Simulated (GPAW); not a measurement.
# Cost against accuracy in the optics of NbC (Niobocarbide)

Aim: to see which settings the spectrum of NbC (Niobocarbide) depends on, and what each costs.

Main program and level: GPAW 26.7.0; DFT, PBE, plane-wave PAW (GPAW data sets), scalar-relativistic, RPA, optical limit.

### 1. Set-up

It takes space group Fm-3m (No. 225, cubic). The conventional cell has a = 4.469 Å, b = 4.469 Å, c = 4.469 Å, α = 90.00°, β = 90.00°, γ = 90.00°. Nearest to Nb lie 6 C at 2.23 Å. Nearest to C lie 6 Nb at 2.23 Å. Farther neighbours are not listed.

### 2. Ground state

First the ground state: is it a metal or has it a gap?

This step: DFT, PBE, plane-wave PAW (GPAW data sets), scalar-relativistic, ground state (GPAW 26.7.0).

The input, gs.py:

```python
from ase import Atoms
from ase.dft.bandgap import bandgap
from gpaw import GPAW, PW, FermiDirac

atoms = Atoms(['Nb', 'C'],
              cell=[[0.000000000000, 2.234550000000, 2.234550000000],
                    [2.234550000000, 0.000000000000, 2.234550000000],
                    [2.234550000000, 2.234550000000, 0.000000000000]],
              scaled_positions=[[0.000000000000, 0.000000000000, 0.000000000000],
                                [0.500000000000, 0.500000000000, 0.500000000000]],
              pbc=[True, True, True])
atoms.calc = GPAW(mode=PW(450), xc='PBE', kpts={'size': (9, 9, 9), 'gamma': True},
                  occupations=FermiDirac(0.05), maxiter=150, txt='gs.txt')
print('energy (eV)', atoms.get_potential_energy())
print('Fermi level (eV)', atoms.calc.get_fermi_level())
print('valence electrons', atoms.calc.get_number_of_electrons())
print('gap (eV)', bandgap(atoms.calc, output=None)[0])
print('direct gap (eV)', bandgap(atoms.calc, direct=True, output=None)[0])
atoms.calc.write('gs.gpw')
```

Launch:

```console
OMP_NUM_THREADS=1 python gs.py
```

Numbers of over 12 decimals in the logs are rounded to 6 here.

Output:

```text
__  _  _
 | _ |_)|_||  |
 |__||  | ||/\| - 26.7.0

Versions:
  Python: 3.12.14
  ASE:    3.29.0
  Numpy:  2.5.5
  Scipy:  1.18.1
  Libxc:  7.0.0

Input parameters:
  mode=PW(ecut=450.000000),
  kpts=MonkhorstPack(size=(9, 9, 9), gamma=True),
  maxiter=150,
  occupations=Occupations(name='fermi-dirac', width=0.05, fixmagmom=False),
  xc=XC(name='PBE')

Diagonalizing LCAO Hamiltonian
Converting LCAO to pw mode

[...]
| band index |      eig [eV] | occ [0-2] |
|          0 |       -42.464 |     2.000 |
|        ... |               |           |
|          3 |       -18.215 |     2.000 |
|          4 |        -0.142 |     2.000 |
[...]
|         13 |        20.897 |     0.000 |
|         14 |        35.434 |     0.000 |

No gap
No difference between direct/indirect transitions

--- standard output ---
energy (eV) -20.673483
Fermi level (eV) 13.275596
valence electrons 17.0
gap (eV) 0.0
direct gap (eV) 0.0
[key lines of the parts left out:]
Converged in 9 steps
Free energy:     -20.679955
dipole moment: (-16.367414, -16.367414, -16.367414)  # |e|*Ang
```

Wall time 5.7 s (1 thread of Arm Neoverse V2, shared host); peak memory 0.12 GiB.

This step gave:

| Property | Result |
| --- | --- |
| energy | -20.67 eV |
| Fermi energy | 13.28 eV |
| electrons | 17 |

There are states at the Fermi level within the smearing, so the occupations stay smeared and the carriers get a Drude term.

### 3. Bands for the response

At the fixed density, many empty bands are solved on the mesh of the response, since the spectrum sums over them.

This step: DFT, PBE, plane-wave PAW (GPAW data sets), scalar-relativistic, bands at fixed density (GPAW 26.7.0).

The input, nscf.py:

```python
from ase.dft.bandgap import bandgap
from gpaw import GPAW, FermiDirac

calc = GPAW('gs.gpw').fixed_density(kpts={'size': (24, 24, 24), 'gamma': True}, nbands=29, convergence={'bands': 23},
                                    occupations=FermiDirac(0.05), txt='nscf.txt')
print('gap (eV)', bandgap(calc, output=None)[0])
print('direct gap (eV)', bandgap(calc, direct=True, output=None)[0])
print('top band over the Fermi level (eV)', min(calc.get_eigenvalues(kpt=k)[22] for k in range(len(calc.get_ibz_k_points()))) - calc.get_fermi_level())
calc.write('full.gpw', mode='all')
```

Launch:

```console
OMP_NUM_THREADS=1 python nscf.py
```

Output:

```text
Diagonalizing LCAO Hamiltonian
Converting LCAO to pw mode
convergence criteria:
- Maximum integral of absolute [eigenst]ate change: 4e-08 eV^2 / valence electron
maximum number of iterations: 150

SCF iterations
|iter     |      energy | eigst |  dens |
|iter:   1||             | +2.65 |       |
|iter:   2||             | +0.66 |       |
|iter:   3||             | -1.35 |       |
|iter:   4||             | -3.12 |       |
|iter:   5||             | -5.10 |       |
|iter:   6||             | -6.72 |       |
|iter:   7||             | -7.86c|       |
SCF steps: 7
  __  _  _
 | _ |_)|_||  |
 |__||  | ||/\| - 26.7.0

Versions:
  Python: 3.12.14
  ASE:    3.29.0
  Numpy:  2.5.5
  Scipy:  1.18.1
  Libxc:  7.0.0

Input parameters:
  mode=PW(ecut=450.000000),
  convergence={'bands': 23},
  gpts=array([16, 16, 16]),
  kpts=MonkhorstPack(size=(24, 24, 24), gamma=True),
  maxiter=150,
  nbands=29,
  occupations=Occupations(name='fermi-dirac', width=0.05, fixmagmom=False),
  parallel={},
  xc=XC(name='PBE')

--- standard output ---
gap (eV) 0.0
direct gap (eV) 0.0
top band over the Fermi level (eV) 27.919225
```

Elapsed: 61 s, on 1 thread; peak memory 0.28 GiB.

### 4. Dielectric function, RPA

Local fields let the induced charge screen the field inside the cell, which as a rule lowers ε, most along directions where the density is uneven.

This step: DFT, PBE, plane-wave PAW (GPAW data sets), scalar-relativistic, RPA, optical limit (GPAW 26.7.0).

The input, df.py:

```python
from gpaw.response.df import DielectricFunction

df = DielectricFunction('full.gpw', frequencies={'type': 'nonlinear', 'domega0': 0.03, 'omega2': 8},
                        ecut=50,
                        eta=0.1,
                        nbands=23,
                        rate=0.1,
                        txt='df.txt')
for direction in ['x']:
    df.get_dielectric_function(xc='RPA', direction=direction, filename=f'df_{direction}.csv')
```

Launch:

```console
OMP_NUM_THREADS=1 python df.py
```

Output:

```text
Using integrator: PointIntegrator
NonLinearFrequencyDescriptor(from 0.000 to 89.005 eV, 530 points)
Nonperiodic BCs:  [False False False]
Using integrator: PointIntegrator
NonLinearFrequencyDescriptor(from 0.000 to 89.005 eV, 530 points)
Nonperiodic BCs:  [False False False]
Using integrator: PointIntegrator

Calculating chi0 body with:
    Ground state adapter containing:
    Number of spins: 1
    Number of kpoints: 13824
    Number of irreducible kpoints: 413
    Number of completely occupied states: 8
    Number of partially occupied states: 13

[...]
Integral kind: spectral function wings

Calculating drude chi0 with:
    Number of frequency points:530
    Plasma frequency decay rate: 0.1 eV

    Ground state adapter containing:
    Number of spins: 1
    Number of kpoints: 13824
    Number of irreducible kpoints: 413
    Number of completely occupied states: 8
    Number of partially occupied states: 13

Symmetries of q_c:
    Direct symmetries (Uq -> q): 48
    Indirect symmetries (TUq -> q): 0
In total 48 allowed symmetries.

413 groups of equivalent kpoints. 97.012442% reduction.

Integral kind: intraband
Plasma frequency:
[[6.63-0.j 0.  +0.j 0.  +0.j]
 [0.  +0.j 6.63-0.j 0.  +0.j]
 [0.  +0.j 0.  +0.j 6.63-0.j]]
```

Run time: 19 s. Hardware: 1 thread; peak memory 0.24 GiB.

Numbers from this step:

- main peak of the optical conductivity above 1 eV, first axis: 7.682 eV

The Im ε, E ∥ x has structure finer than the step of the table below, so its rows give means over 1 eV, whole bins alone (the curve runs from 0.305 to 19.9 eV). Peaks (eV: height): 3.6: 16.1, 4.4: 15.2, 7.7: 12.6.

The Im ε, E ∥ x by photon energy; means over each step:

photon energy (eV), Im ε, E ∥ x and a bar:
```
        1         26 ##############################
        2          9 ##########
        3         11 ###########
        4         15 ################
        5         12 #############
        6         11 ###########
        7          8 ########
        8          8 ########
        9          4 ####
       10          4 ####
       11          4 ###
       12          3 ###
       13          2 #
       14          2 #
       15          1 
       16          1 
       17          1 
       18          2 #
       19          1
```

### 5. Coarser mesh, 16×16×16

The spectrum is a sum over the zone, so the mesh is the first thing to converge.

This step: DFT, PBE, plane-wave PAW (GPAW data sets), scalar-relativistic, bands at fixed density (GPAW 26.7.0).

Changes to nscf.py since step 3:

```diff
@@ -3,3 +3,3 @@
 
-calc = GPAW('gs.gpw').fixed_density(kpts={'size': (24, 24, 24), 'gamma': True}, nbands=29, convergence={'bands': 23},
+calc = GPAW('gs.gpw').fixed_density(kpts={'size': (16, 16, 16), 'gamma': True}, nbands=29, convergence={'bands': 23},
                                     occupations=FermiDirac(0.05), txt='nscf.txt')
```

Launch:

```console
OMP_NUM_THREADS=1 python nscf.py
```

Output:

```text
Diagonalizing LCAO Hamiltonian
Converting LCAO to pw mode
convergence criteria:
- Maximum integral of absolute [eigenst]ate change: 4e-08 eV^2 / valence electron
maximum number of iterations: 150

SCF iterations
|iter     |      energy | eigst |  dens |
|iter:   1||             | +2.65 |       |
|iter:   2||             | +0.66 |       |
|iter:   3||             | -1.34 |       |
|iter:   4||             | -3.10 |       |
|iter:   5||             | -5.08 |       |
|iter:   6||             | -6.71 |       |
|iter:   7||             | -7.89c|       |
SCF steps: 7
  __  _  _
 | _ |_)|_||  |
 |__||  | ||/\| - 26.7.0

Versions:
  Python: 3.12.14
  ASE:    3.29.0
  Numpy:  2.5.5
  Scipy:  1.18.1
  Libxc:  7.0.0

Input parameters:
  mode=PW(ecut=450.000000),
  convergence={'bands': 23},
  gpts=array([16, 16, 16]),
  kpts=MonkhorstPack(size=(16, 16, 16), gamma=True),
  maxiter=150,
  nbands=29,
  occupations=Occupations(name='fermi-dirac', width=0.05, fixmagmom=False),
  parallel={},
  xc=XC(name='PBE')

--- standard output ---
gap (eV) 0.0
direct gap (eV) 0.0
top band over the Fermi level (eV) 27.984752
```

It took 22 s on 1 thread; peak memory 0.18 GiB.

### 6. Dielectric function on the coarser mesh, 16×16×16

A change of the response mesh tests the sum over the zone.

This step: DFT, PBE, plane-wave PAW (GPAW data sets), scalar-relativistic, RPA, optical limit (GPAW 26.7.0).

df.py is that of step 4.

Launch:

```console
OMP_NUM_THREADS=1 python df.py
```

Output:

```text
Using integrator: PointIntegrator
NonLinearFrequencyDescriptor(from 0.000 to 89.005 eV, 530 points)
Nonperiodic BCs:  [False False False]
Using integrator: PointIntegrator
NonLinearFrequencyDescriptor(from 0.000 to 89.005 eV, 530 points)
Nonperiodic BCs:  [False False False]
Using integrator: PointIntegrator

Calculating chi0 body with:
    Ground state adapter containing:
    Number of spins: 1
    Number of kpoints: 4096
    Number of irreducible kpoints: 145
    Number of completely occupied states: 8
    Number of partially occupied states: 13

[...]
Integral kind: spectral function wings

Calculating drude chi0 with:
    Number of frequency points:530
    Plasma frequency decay rate: 0.1 eV

    Ground state adapter containing:
    Number of spins: 1
    Number of kpoints: 4096
    Number of irreducible kpoints: 145
    Number of completely occupied states: 8
    Number of partially occupied states: 13

Symmetries of q_c:
    Direct symmetries (Uq -> q): 48
    Indirect symmetries (TUq -> q): 0
In total 48 allowed symmetries.

145 groups of equivalent kpoints. 96.4599609375% reduction.

Integral kind: intraband
Plasma frequency:
[[7.-0.j 0.-0.j 0.-0.j]
 [0.-0.j 7.-0.j 0.+0.j]
 [0.+0.j 0.+0.j 7.-0.j]]
```

Wall time 7.6 s (1 thread); peak memory 0.22 GiB.

The sum runs over mesh points 0.15 Å⁻¹ apart with no interpolation, so peaks are partly noise of the mesh, and the Drude plasma energy, a sum over the Fermi surface, isn't converged.

The Im ε has structure finer than the step of the table below, so its rows give means over 0.5 eV, whole bins alone (the curve runs from 0.305 to 19.9 eV). Peaks (eV: height): base run 3.55: 16.1, 4.42: 15.2, 7.67: 12.6; dielectric function on the coarser mesh, 16×16×16 1.49: 12.8, 3.59: 17.1, 4.47: 16.3, 7.67: 13.0.

The runs together. Table of Im ε by photon energy; means over each step:

| photon energy (eV) | base run | dielectric function on the coarser mesh, 16×16×16 |
| --- | --- | --- |
| 1.0 | 19.5 | 21.0 |
| 1.5 | 10.1 | 10.9 |
| 2.0 | 9.57 | 8.80 |
| 2.5 | 8.75 | 9.50 |
| 3.0 | 9.77 | 9.09 |
| 3.5 | 14.8 | 15.6 |
| 4.0 | 13.9 | 12.6 |
| 4.5 | 14.1 | 14.7 |
| 5.0 | 11.8 | 11.5 |
| 5.5 | 10.3 | 10.2 |
| 6.0 | 10.9 | 10.8 |
| 6.5 | 9.33 | 9.38 |
| 7.0 | 7.38 | 7.31 |
| 7.5 | 9.40 | 9.44 |
| 8.0 | 7.18 | 7.32 |
| 8.5 | 4.72 | 4.51 |
| 9.0 | 4.15 | 4.28 |
| 9.5 | 4.03 | 4.02 |
| 10.0 | 4.55 | 4.41 |
| 10.5 | 4.40 | 4.51 |
| 11.0 | 3.48 | 3.48 |
| 11.5 | 4.17 | 4.14 |
| 12.0 | 3.11 | 3.10 |
| 12.5 | 2.28 | 2.30 |
| 13.0 | 2.21 | 2.13 |
| 13.5 | 2.14 | 2.20 |
| 14.0 | 1.94 | 2.01 |
| 14.5 | 1.63 | 1.62 |
| 15.0 | 1.30 | 1.30 |
| 15.5 | 1.12 | 1.15 |
| 16.0 | 0.914 | 0.912 |
| 16.5 | 0.936 | 0.908 |
| 17.0 | 1.03 | 1.04 |
| 17.5 | 1.31 | 1.31 |
| 18.0 | 1.67 | 1.68 |
| 18.5 | 1.38 | 1.35 |
| 19.0 | 1.17 | 1.18 |
| 19.5 | 1.04 | 1.04 |

### 7. Results

```json
{
  "main peak of the optical conductivity above 1 eV, first axis": "7.68 eV"
}
```

The carriers' damping of 0.1 eV is typed, not computed; it shapes the response at the lowest energies. The sum runs over mesh points, so small or evenly spaced maxima can still be ripples of the mesh. In this version of GPAW the matrix elements of the optical limit are incomplete, which can lower ε − 1 by up to a tenth where first-row anions or d states rule, and shift it by more in d metals. GPAW's carrier term has the form −ωp²/(ω + i·rate)², which damps like twice the rate and fails at low energy, so the curves leave the lowest energies out.

[Machine, clock and banner lines and Python warnings are left out of the logs.]

[Logs are printed without paths, hosts, clocks, repeated set-up lines and the standing remarks that a program may print on its own settings, such as how far it seeks lower states.]

[Hosts, paths, dates, database ids (printed as entryN), source tags and the programs' standing remarks are cut or masked in the printed files.]
